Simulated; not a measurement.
# CaSnO3 (Megawite): a many-body input that goes wrong, and its mend

What is wrong with this input for CaSnO3 (Megawite)?

Program: an electronic-structure code. Level of theory: G0W0 on LDA, plane waves, PAW. Results are calculated unless marked as measured.

## (1) Starting point

Symmetry: Pnma, No. 62, orthorhombic system. The conventional cell has a = 5.681 Å, b = 7.906 Å, c = 5.532 Å, α = 90.00°, β = 90.00°, γ = 90.00°. Ca has 8 O at 2.34 to 2.79 Å nearest. Nearest to Sn lie 6 O at 2.06 Å. Nearest to O lie 2 Sn at 2.06 Å and 2 Ca at 2.34 to 2.41 Å. O has 2 Sn at 2.06 Å and 3 Ca at 2.36 to 2.79 Å nearest. Farther neighbours and most contacts between anions are not listed.

The cell and positions come from the Crystallography Open Database and are kept as given unless a step says otherwise. The default PAW set here is soft_2. Its files were made with PBE.

## (2) First try

The input, input.yaml:

```yaml
crystal:
  lattice:
    - [5.681, 0.0, 0.0]
    - [0.0, 7.906, 0.0]
    - [0.0, 0.0, 5.532]
  atoms:
    - { symbol: Ca, position: [0.0509, 0.25, 0.9869] }
    - { symbol: Ca, position: [0.9491, 0.75, 0.0131] }
    - { symbol: Ca, position: [0.4491, 0.75, 0.4869] }
    - { symbol: Ca, position: [0.5509, 0.25, 0.5131] }
    - { symbol: Sn, position: [0.5, 0.0, 0.0] }
    - { symbol: Sn, position: [0.5, 0.5, 0.0] }
    - { symbol: Sn, position: [0.0, 0.0, 0.5] }
    - { symbol: Sn, position: [0.0, 0.5, 0.5] }
    - { symbol: O, position: [0.4615, 0.25, 0.0994] }
    - { symbol: O, position: [0.5385, 0.75, 0.9006] }
    - { symbol: O, position: [0.0385, 0.75, 0.5994] }
    - { symbol: O, position: [0.9615, 0.25, 0.4006] }
    - { symbol: O, position: [0.2981, 0.0514, 0.6992] }
    - { symbol: O, position: [0.7019, 0.5514, 0.3008] }
    - { symbol: O, position: [0.2019, 0.9486, 0.1992] }
    - { symbol: O, position: [0.7981, 0.4486, 0.8008] }
    - { symbol: O, position: [0.7019, 0.9486, 0.3008] }
    - { symbol: O, position: [0.2981, 0.4486, 0.6992] }
    - { symbol: O, position: [0.7981, 0.0514, 0.8008] }
    - { symbol: O, position: [0.2019, 0.5514, 0.1992] }
kpoints:
  mp_grid: { grid: [2, 2, 2] }
hamiltonian:
  xc: lda
scf:
  occupations: { method: fixed }
gw:
  n_empty_bands: 403
  ecut_chi: 10
  qp_bands: [v4, c4]
  qp_kpoints: band_edges
  screening: { model: contour_deformation }
```

Started as:

```sh
> dft run input.yaml --threads 24 --pin off --max-ram 82944MiB --backend cuda --events-out ev --progress --plain --runs-dir out --devices 1 --max-vram 78GiB
```

Numbers of over 12 decimals in the logs are rounded to 6 here.

Output:

```text
GPUs: using 1 of 1 available (devices: 1).
Engine: dft, aarch64-unknown-linux-gnu
Pseudopotentials: kind: paw
Pseudopotential: Ca, paw, valence charge 10, recommended cutoff 420 eV (normal), Ca.paw
Pseudopotential: Sn, paw, valence charge 14, recommended cutoff 420 eV (normal), Sn.paw
Pseudopotential: O, paw, valence charge 6, recommended cutoff 420 eV (normal), O.paw
Functional definition: SPW92
  exchange = slater_x
  correlation = pw_c
[...]
Crystal: 20 atoms, lattice volume = 248.464 Å³
Basis set: ecut = 420 eV, 4871 PW (Γ)
Bands: 104, of which v1, the nominal top of the filled ones, is band 84 counted from 1 (83 counted from 0)
Symmetry: 8 space group operations
Space group: Pnma (ITA 62), of the structure as read, at distance tolerance 6.3e-5 Å
k-points: 8
Non-local potential: Ca, projectors of the file, l = 0: 3, l = 1: 2, l = 2: 2
Non-local potential: Sn, projectors of the file, l = 0: 2, l = 1: 2, l = 2: 2, l = 3: 2
Non-local potential: O, projectors of the file, l = 0: 2, l = 1: 2, l = 2: 1
PAW form: soft (Blöchl's): semilocal exchange-correlation on the pseudo side does not see the compensation charge
PAW frozen core: Ca, regenerated for the run's functional, and the local potential with it (the file was generated under x = pbe(κ = 0.804, μ = 0.219515), c = pbe(β = 0.066725))
PAW frozen core: Sn, regenerated for the run's functional, and the local potential with it (the file was generated under x = pbe(κ = 0.804, μ = 0.219515), c = pbe(β = 0.066725))
PAW frozen core: O, regenerated for the run's functional, and the local potential with it (the file was generated under x = pbe(κ = 0.804, μ = 0.219515), c = pbe(β = 0.066725))
PAW one-centre angular grid: Ca, 110 points (default); XC on 64 Gauss nodes
PAW one-centre angular grid: Sn, 590 points (default); XC on 64 Gauss nodes
PAW one-centre angular grid: O, 110 points (default); XC on 64 Gauss nodes
Initial density: superposition of atomic densities (neutral atoms: chi_scale 0, normalization atom), corrected by the library's trained network
Initial wavefunctions: pseudopotential atomic-orbital guess
[...]
Functional: x = slater, c = lda
SCF iter   1: F=—  HF=-37288.880539 eV  |F-HF|=—  |Δ(HF+E_count)|=         —  Δρ=1.80e-2  dr2=6.89e-1  ethr=1.77e-3  ⟨swp⟩=4.6  Hψ=2919  notcnv=0  defer=138
preconditioner: auto → Resta (q_TF=auto, 2.556 Å⁻¹)  ε∞=3.7  [insulator: Δε(μ)=2.417 eV  Ē_g=17.991 eV  n_scr=66 (ndim 8)  ℏωp=29.8 eV  f_vac=0.004  ε∞_Penn≈3.7]
SCF iter   2: F=—  HF=-37288.697528 eV  |F-HF|=—  |Δ(HF+E_count)|=   1.83e-1  Δρ=5.14e-3  dr2=2.43e-2  ethr=4.10e-4  ⟨swp⟩=2.0  Hψ=1251  notcnv=0  defer=140
SCF iter   3: F=—  HF=-37288.690241 eV  |F-HF|=—  |Δ(HF+E_count)|=   7.29e-3  Δρ=2.22e-3  dr2=6.33e-3  ethr=1.45e-5  ⟨swp⟩=2.2  Hψ=1374  notcnv=0  defer=140
SCF iter   4: F=—  HF=-37288.688667 eV  |F-HF|=—  |Δ(HF+E_count)|=   1.57e-3  Δρ=1.00e-3  dr2=1.44e-3  ethr=3.76e-6  ⟨swp⟩=1.4  Hψ=722  notcnv=0  defer=140
SCF iter   5: F=—  HF=-37288.688167 eV  |F-HF|=—  |Δ(HF+E_count)|=   5.00e-4  Δρ=2.10e-4  dr2=8.00e-5  ethr=8.54e-7  ⟨swp⟩=2.0  Hψ=876  notcnv=0  defer=140
SCF iter   6: F=—  HF=-37288.688148 eV  |F-HF|=—  |Δ(HF+E_count)|=   1.95e-5  Δρ=2.64e-5  dr2=1.37e-6  ethr=4.76e-8  ⟨swp⟩=3.0  Hψ=1601  notcnv=0  defer=130
SCF iter   7: F=—  HF=-37288.688148 eV  |F-HF|=—  |Δ(HF+E_count)|=   2.51e-7  Δρ=7.60e-6  dr2=1.38e-7  ethr=5.95e-11  ⟨swp⟩=16.0  Hψ=5119  notcnv=0
SCF iter   8: F=-37288.688147 eV  HF=-37288.688148 eV  |F-HF|=5.85e-8  |Δ(HF+E_count)|=   1.28e-8  Δρ=5.56e-6  dr2=6.57e-8  ethr=5.95e-11  ⟨swp⟩=3.0  Hψ=1764  notcnv=0
SCF 1 converged in 8 iterations: F = -37288.688147 eV  dr2 = 6.57e-8
[...]
NSCF: frozen V_eff on 8 k-points
[...]
SCF converged after 8 iterations
[...]
0    88     14.6077    -8.9204    -4.2074   -15.5367  0.8442    17.1663    17.0167  root ?
     1    81      8.0150   -26.0567     3.8082   -20.8902  0.8317     6.6259     6.6568  root
     1    82      8.0150   -26.0567     3.8082   -20.8902  0.8317     6.6259     6.6568  root
     1    83      8.2107   -25.9489     3.9620   -20.4838  0.8300     6.6675     6.7076  root
     1    84      8.2107   -25.9489     3.9620   -20.4838  0.8300     6.6675     6.7076  root
     1    85     12.7145   -14.6396    -3.2625   -19.8827  0.8473    14.7589    14.6952  root
     1    86     12.7145   -14.6396    -3.2625   -19.8827  0.8473    14.7589    14.6952  root
     1    87     14.4087   -13.9277    -3.8287   -19.9859  0.8366    16.7446    16.6383  root ?
     1    88     14.4087   -13.9277    -3.8287   -19.9859  0.8366    16.7446    16.6383  root ?
     2    81      8.1448   -25.7422     3.9608   -20.2779  0.8294     6.6009     6.6412  root
     2    82      8.1448   -25.7422     3.9608   -20.2779  0.8294     6.6009     6.6412  root
     2    83      8.1533   -25.8241     3.8790   -20.5307  0.8304     6.7043     6.7390  root
     2    84      8.1533   -25.8241     3.8790   -20.5307  0.8304     6.7043     6.7390  root
     2    85     11.9347   -15.2179    -2.9551   -19.9333  0.8494    13.7383    13.6950  root
     2    86     11.9347   -15.2179    -2.9551   -19.9333  0.8494    13.7383    13.6950  root
     2    87     14.8571    -8.7482    -4.2108   -15.3243  0.8429    17.3604    17.2225  root ?
     2    88     14.8571    -8.7482    -4.2108   -15.3243  0.8429    17.3604    17.2225  root ?
     3    81      8.1260   -25.8987     3.8315   -20.6837  0.8314     6.7101     6.7424  root
     3    82      8.1260   -25.8987     3.8315   -20.6837  0.8314     6.7101     6.7424  root
[...]
4    87     14.5151   -13.7153    -3.9285   -19.9179  0.8366    16.9110    16.7892  root ?
     4    88     14.5151   -13.7153    -3.9285   -19.9179  0.8366    16.9110    16.7892  root ?
[...]
5    87     15.1728    -8.5594    -4.3354   -15.2629  0.8396    17.6828    17.5410  root ?
     5    88     15.1728    -8.5594    -4.3354   -15.2629  0.8396    17.6828    17.5410  root ?
[...]
7    84      8.1658   -26.0038     3.8779   -20.6913  0.8311     6.6958     6.7312  root
     7    85     14.1247   -14.7307    -3.6816   -20.6067  0.8362    16.4102    16.3191  root
     7    86     14.1247   -14.7307    -3.6816   -20.6067  0.8362    16.4102    16.3191  root
     7    87     14.1247   -14.7307    -3.6816   -20.6067  0.8362    16.4102    16.3191  root
     7    88     14.1247   -14.7307    -3.6816   -20.6067  0.8362    16.4102    16.3191  root
```

Wall time 5.4 s (1 × NVIDIA GB200 (shared by 2 runs) with 24 threads of Arm Neoverse V2, shared host); peak memory 1.7 GiB.

In the SCF lines HF is the Harris–Foulkes energy and dr2 the Hartree energy of the density residual, in eV; the loop may stop once dr2 is under the threshold and the program's other checks hold. Hψ counts applications of the Hamiltonian.

**What went wrong?**

The run ended normally, though the input holds a fault or crude settings.

The fault: screening cutoff of 10 eV. Nearly all local fields and short-range correlation are left out.

It printed a gap of 5.35 eV, which is an artefact of the settings.

## (3) A better input

G0W0 replaces the xc potential by the self-energy, built once from these orbitals. Only a window of levels is corrected, while the sums run over the empty bands that the input names.

input.yaml: that of step 2 with these lines changed.

```diff
@@ -33,4 +33,4 @@
 gw:
-  n_empty_bands: 403
-  ecut_chi: 10
+  n_empty_bands: 434
+  ecut_chi: 84
   qp_bands: [v4, c4]
```

Output:

```text
GPUs: using 1 of 1 available (devices: 1).
[...]
Crystal: 20 atoms, lattice volume = 248.464 Å³
Basis set: ecut = 420 eV, 4871 PW (Γ)
Bands: 104, of which v1, the nominal top of the filled ones, is band 84 counted from 1 (83 counted from 0)
Symmetry: 8 space group operations
[...]
k-points: 8
[...]
SCF iter   1: F=—  HF=-37288.880539 eV  |F-HF|=—  |Δ(HF+E_count)|=         —  Δρ=1.80e-2  dr2=6.89e-1  ethr=1.77e-3  ⟨swp⟩=4.6  Hψ=2919  notcnv=0  defer=138
[...]
SCF iter   8: F=-37288.688147 eV  HF=-37288.688148 eV  |F-HF|=5.85e-8  |Δ(HF+E_count)|=   1.28e-8  Δρ=5.56e-6  dr2=6.57e-8  ethr=5.95e-11  ⟨swp⟩=3.0  Hψ=1764  notcnv=0
SCF 1 converged in 8 iterations: F = -37288.688147 eV  dr2 = 6.57e-8
[...]
NSCF: frozen V_eff on 8 k-points
[...]
SCF converged after 8 iterations
[...]
0    88     14.6077    -8.9204    -4.7437   -15.5367  0.8118    16.5449    16.4804  root
     1    81      8.0150   -26.0567     4.7804   -20.8902  0.7518     7.6265     7.6290  root
     1    82      8.0150   -26.0567     4.7804   -20.8902  0.7518     7.6265     7.6290  root
     1    83      8.2107   -25.9489     5.0051   -20.4838  0.7497     7.7471     7.7507  root
     1    84      8.2107   -25.9489     5.0051   -20.4838  0.7497     7.7471     7.7507  root
     1    85     12.7145   -14.6396    -3.7077   -19.8827  0.8030    14.2813    14.2500  root
     1    86     12.7145   -14.6396    -3.7077   -19.8827  0.8030    14.2813    14.2500  root
     1    87     14.4087   -13.9277    -4.3553   -19.9859  0.7923    16.1604    16.1116  root
[...]
7    85     14.1247   -14.7307    -4.1589   -20.6067  0.7897    15.8930    15.8418  root
     7    86     14.1247   -14.7307    -4.1589   -20.6067  0.7897    15.8930    15.8418  root
     7    87     14.1247   -14.7307    -4.1589   -20.6067  0.7897    15.8930    15.8418  root
     7    88     14.1247   -14.7307    -4.1589   -20.6067  0.7897    15.8930    15.8418  root
```

Wall time 5.1 s (1 × NVIDIA GB200 (shared by 2 runs) with 24 threads); peak memory 2 GiB.

This step gave:

```
bands summed                                 : 518
RPA ε∞ on this mesh (eigenvalues)            : 4.422, 4.430, 4.619
plane waves in the screening matrix          : 427
q-points in the mesh                         : 8
G0W0 gap on the mesh                         : 4.112 eV
k of the valence top                         : -0.5, 0, -0.5
k of the conduction bottom                   : 0, 0, 0
starting gap on the mesh                     : 2.523 eV
Z at the valence top                         : 0.7519
Z at the conduction bottom                   : 0.8047
least direct G0W0 gap on the computed points : 4.205 eV
```

The gap on the mesh goes from 2.52 eV to 4.11 eV, a correction of +1.59 eV. Between the two edge states, bare exchange in place of the xc potential would open the gap by 9.21 eV, and correlation takes back 7.62 eV.

## (4) Results

```yaml
first_try: converged after 5.4 s
better_run: G0W0 gap on the mesh 4.11 eV (2×2×2 mesh, 434 empty bands, screening to 84 eV)
```

The second run differs in: empty bands and screening cutoff (eV). Bands and cutoff are finite, so the gap is not at the basis limit. The miss can reach some tenths of an eV and take either sign; the mesh is an error of its own. The 2×2×2 mesh is coarse for this cell (its supercell is 11 Å along the shortest edge). The RPA ε∞ on it, from the LDA start, is 4.42, 4.43 and 4.62; such meshes misread the long-range screening, most where the gap is narrow. The many-body steps are scalar-relativistic: spin-orbit coupling is not in them.

[Paths, hosts, dates, memory and timing lines, banners, echoed tables and standing remarks are left out of the program output.]

[Logs are printed without paths, hosts, clocks, repeated set-up lines and the standing remarks that a program may print on its own settings, such as how far it seeks lower states.]

[Runs of the session that timed out or met a known fault of the program may be left out.]

[Cells called generated may have been cut or substituted from an entry of the Crystallography Open Database or the Materials Project.]

[Hosts, paths, dates, database ids (printed as entryN), source tags and the programs' standing remarks are cut or masked in the printed files.]
